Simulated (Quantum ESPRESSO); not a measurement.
# InP: the gap against the share of exact exchange, part 3 of 3

Aim: the gap of InP for a series of mixing parameters, and the slope.

Quantum ESPRESSO 7.5; DFT PBE, scalar-relativistic, plane waves, PseudoDojo norm-conserving pseudopotentials, table sr-pbe-0.4.1-standard (the session's first sound run).

So far. Step 7 (Hybrid run, α = 0.2): At α = 0.2 the gap is 1.277 eV, +147 meV from α = 0.15.

The database entry behind the starting cell differs from later determinations by our own check (0.1 to 0.3 % short, probably kX units), so it need not match the best structure at ambient conditions.

## 8. Hybrid run, α = 0.25

Level of this step: DFT HSE-type hybrid, scalar-relativistic, plane waves, PseudoDojo norm-conserving pseudopotentials, table sr-pbe-0.4.1-standard (Quantum ESPRESSO).

Against step 7, at the same geometry, the exact exchange changes.

scf.in

```
&CONTROL
  calculation = 'scf'
  prefix      = 'x'
  outdir      = './tmp'
  pseudo_dir  = './pseudo'
  tprnfor     = .false.
  tstress     = .false.
/
&SYSTEM
  ibrav        = 0
  nat          = 2
  ntyp         = 2
  ecutwfc      = 70.0
  input_dft    = 'hse'
  occupations  = 'fixed'
  nbnd         = 11
  nqx1         = 3
  nqx2         = 3
  nqx3         = 3
  ecutfock     = 105
  exx_fraction = 0.25
/
&ELECTRONS
  conv_thr         = 1.0d-08
  mixing_beta      = 0.7
  electron_maxstep = 100
/
ATOMIC_SPECIES
 In    114.8180  In.upf
 P      30.9738  P.upf
CELL_PARAMETERS angstrom
     0.000000000    2.930500000    2.930500000
     2.930500000    0.000000000    2.930500000
     2.930500000    2.930500000    0.000000000
ATOMIC_POSITIONS crystal
 In     0.000000000   0.000000000   0.000000000
 P      0.750000000   0.750000000   0.750000000
K_POINTS automatic
 6 6 6 0 0 0
```

Started as:

```sh
> OMP_NUM_THREADS=1 mpirun -n 4 pw.x -nk 4 -in scf.in > scf.out
```

What it wrote:

```text
[banner, memory and clock lines left out]
Program PWSCF v.7.5

     IMPORTANT: XC functional enforced from input :
     Exchange-correlation= HSE
                           (   1   4  12   4   0   0   0)
     EXX-fraction              =        0.25
     Any further DFT definition will be discarded
     Please, verify this is what you really want

     EXX fraction changed:   0.25
     Message from routine setup :
     BEWARE: nonlinear core correction is not consistent with hybrid XC
[...]
convergence has been achieved in   2 iterations

     Using ACE for calculation of exact exchange
     ACE projected onto    11 (nbndproj) and applied to    11 (nbnd) bands
     BEWARE: negative dexx:  -0.325E-08

!!   total energy              =    -140.33199198 Ry
     Harris-Foulkes estimate   =    -140.33199198 Ry
     est. exchange err (dexx)  =          3.2E-09 Ry
     - averaged Fock potential =       5.97476481 Ry
     + Fock energy (ACE)       =      -2.98738452 Ry

     EXX self-consistency reached

     XML data file, charge density, pseudopotentials, collected wavefunctions
```

The job ended after 34 s (4 MPI ranks of Arm Neoverse V2, shared host; peak memory 0.56 GiB; 2.3 min of CPU time).

At α = 0.25 the gap is 1.427 eV, +150 meV from α = 0.2.

## 9. Hybrid run, α = 0.3

Against step 8, at the same geometry, the exact exchange changes.

scf.in, as its differences from that of step 8:

```diff
@@ -20,3 +20,3 @@
   ecutfock     = 105
-  exx_fraction = 0.25
+  exx_fraction = 0.3
 /
```

What it wrote:

```text
[banner, memory and clock lines left out]
Program PWSCF v.7.5

     IMPORTANT: XC functional enforced from input :
     Exchange-correlation= HSE
                           (   1   4  12   4   0   0   0)
     EXX-fraction              =        0.25
     Any further DFT definition will be discarded
     Please, verify this is what you really want

     EXX fraction changed:   0.30
     Message from routine setup :
     BEWARE: nonlinear core correction is not consistent with hybrid XC
[...]
estimated scf accuracy    <          2.1E-09 Ry

     convergence has been achieved in   2 iterations

     Using ACE for calculation of exact exchange
     ACE projected onto    11 (nbndproj) and applied to    11 (nbnd) bands

!!   total energy              =    -139.04560548 Ry
     Harris-Foulkes estimate   =    -139.04560548 Ry
     est. exchange err (dexx)  =          6.3E-09 Ry
     - averaged Fock potential =       7.15864895 Ry
     + Fock energy (ACE)       =      -3.57932917 Ry

     EXX self-consistency reached

     XML data file, charge density, pseudopotentials, collected wavefunctions
```

Wall time 35 s (4 MPI ranks); peak memory 0.56 GiB.

At α = 0.3 the gap is 1.580 eV, +153 meV from α = 0.25.

## 10. Hybrid run, α = 0.35

The geometry of step 9 again, with the exact exchange changed.

scf.in, as its differences from that of step 9:

```diff
@@ -20,3 +20,3 @@
   ecutfock     = 105
-  exx_fraction = 0.3
+  exx_fraction = 0.35
 /
```

What it wrote:

```text
[banner, memory and clock lines left out]
Program PWSCF v.7.5

     IMPORTANT: XC functional enforced from input :
     Exchange-correlation= HSE
                           (   1   4  12   4   0   0   0)
     EXX-fraction              =        0.25
     Any further DFT definition will be discarded
     Please, verify this is what you really want

     EXX fraction changed:   0.35
     Message from routine setup :
     BEWARE: nonlinear core correction is not consistent with hybrid XC
[...]
convergence has been achieved in   2 iterations

     Using ACE for calculation of exact exchange
     ACE projected onto    11 (nbndproj) and applied to    11 (nbnd) bands
     BEWARE: negative dexx:  -0.196E-08

!!   total energy              =    -137.76076318 Ry
     Harris-Foulkes estimate   =    -137.76076318 Ry
     est. exchange err (dexx)  =          2.0E-09 Ry
     - averaged Fock potential =       8.33882670 Ry
     + Fock energy (ACE)       =      -4.16941718 Ry

     EXX self-consistency reached

     XML data file, charge density, pseudopotentials, collected wavefunctions
```

Elapsed: 39 s, on 4 MPI ranks; peak memory 0.56 GiB.

At α = 0.35 the gap is 1.736 eV, +156 meV from α = 0.3.

## 11. Hybrid run, α = 0.4

The geometry of step 10 again, with the exact exchange changed.

scf.in, as its differences from that of step 10:

```diff
@@ -20,3 +20,3 @@
   ecutfock     = 105
-  exx_fraction = 0.35
+  exx_fraction = 0.4
 /
```

What it wrote:

```text
[banner, memory and clock lines left out]
Program PWSCF v.7.5

     IMPORTANT: XC functional enforced from input :
     Exchange-correlation= HSE
                           (   1   4  12   4   0   0   0)
     EXX-fraction              =        0.25
     Any further DFT definition will be discarded
     Please, verify this is what you really want

     EXX fraction changed:   0.40
     Message from routine setup :
     BEWARE: nonlinear core correction is not consistent with hybrid XC
[...]
estimated scf accuracy    <          2.1E-09 Ry

     convergence has been achieved in   2 iterations

     Using ACE for calculation of exact exchange
     ACE projected onto    11 (nbndproj) and applied to    11 (nbnd) bands

!!   total energy              =    -136.47747838 Ry
     Harris-Foulkes estimate   =    -136.47747838 Ry
     est. exchange err (dexx)  =          9.8E-09 Ry
     - averaged Fock potential =       9.51525463 Ry
     + Fock energy (ACE)       =      -4.75763362 Ry

     EXX self-consistency reached

     XML data file, charge density, pseudopotentials, collected wavefunctions
```

Run time: 39 s. Hardware: 4 MPI ranks; peak memory 0.56 GiB; 2.6 min of CPU time.

At α = 0.4 the gap is 1.894 eV, +159 meV from α = 0.35.

## 12. Hybrid run, α = 0.45

The geometry of step 11 again, with the exact exchange changed.

scf.in, as its differences from that of step 11:

```diff
@@ -20,3 +20,3 @@
   ecutfock     = 105
-  exx_fraction = 0.4
+  exx_fraction = 0.45
 /
```

What it wrote:

```text
[banner, memory and clock lines left out]
Program PWSCF v.7.5

     IMPORTANT: XC functional enforced from input :
     Exchange-correlation= HSE
                           (   1   4  12   4   0   0   0)
     EXX-fraction              =        0.25
     Any further DFT definition will be discarded
     Please, verify this is what you really want

     EXX fraction changed:   0.45
     Message from routine setup :
     BEWARE: nonlinear core correction is not consistent with hybrid XC
[...]
convergence has been achieved in   2 iterations

     Using ACE for calculation of exact exchange
     ACE projected onto    11 (nbndproj) and applied to    11 (nbnd) bands
     BEWARE: negative dexx:  -0.275E-09

!!   total energy              =    -135.19576520 Ry
     Harris-Foulkes estimate   =    -135.19576520 Ry
     est. exchange err (dexx)  =          2.8E-10 Ry
     - averaged Fock potential =      10.68795954 Ry
     + Fock energy (ACE)       =      -5.34398535 Ry

     EXX self-consistency reached

     XML data file, charge density, pseudopotentials, collected wavefunctions
```

Run time: 47 s. Hardware: 4 MPI ranks; peak memory 0.56 GiB; 3.1 min of CPU time.

At α = 0.45 the gap is 2.056 eV, +161 meV from α = 0.4.

## 13. Summary of results

```yaml
alpha_0p01: gap 0.736 eV
alpha_0p05: gap 0.846 eV
alpha_0p1: gap 0.986 eV
alpha_0p15: gap 1.130 eV
alpha_0p2: gap 1.277 eV
alpha_0p25: gap 1.427 eV
alpha_0p3: gap 1.580 eV
alpha_0p35: gap 1.736 eV
alpha_0p4: gap 1.894 eV
alpha_0p45: gap 2.056 eV
```

What this shows: The gap grows almost linearly with the share α of exact exchange: E_g = 0.69 eV + 3.00 eV · α, with a largest miss of 17 meV. The exchange is screened beyond 1/ω with ω = 0.106 per bohr, so only its short-range part is mixed in. The gap is read on the 6×6×6 mesh, with exchange summed on 3×3×3 points; an extremum off the mesh would lower it, and a coarse exchange sum shifts gap and slope. Total energies of these runs are not comparable with the semilocal one. The pseudopotentials and their core corrections were made with PBE. Spin–orbit coupling is left out.

[Launcher and loader lines and one remark on files are left out of these logs.]

[Logs are printed without paths, hosts, clocks, repeated set-up lines and the standing remarks that a program may print on its own settings, such as how far it seeks lower states.]

[Hosts, paths, dates, database ids (printed as entryN), source tags and the programs' standing remarks are cut or masked in the printed files.]
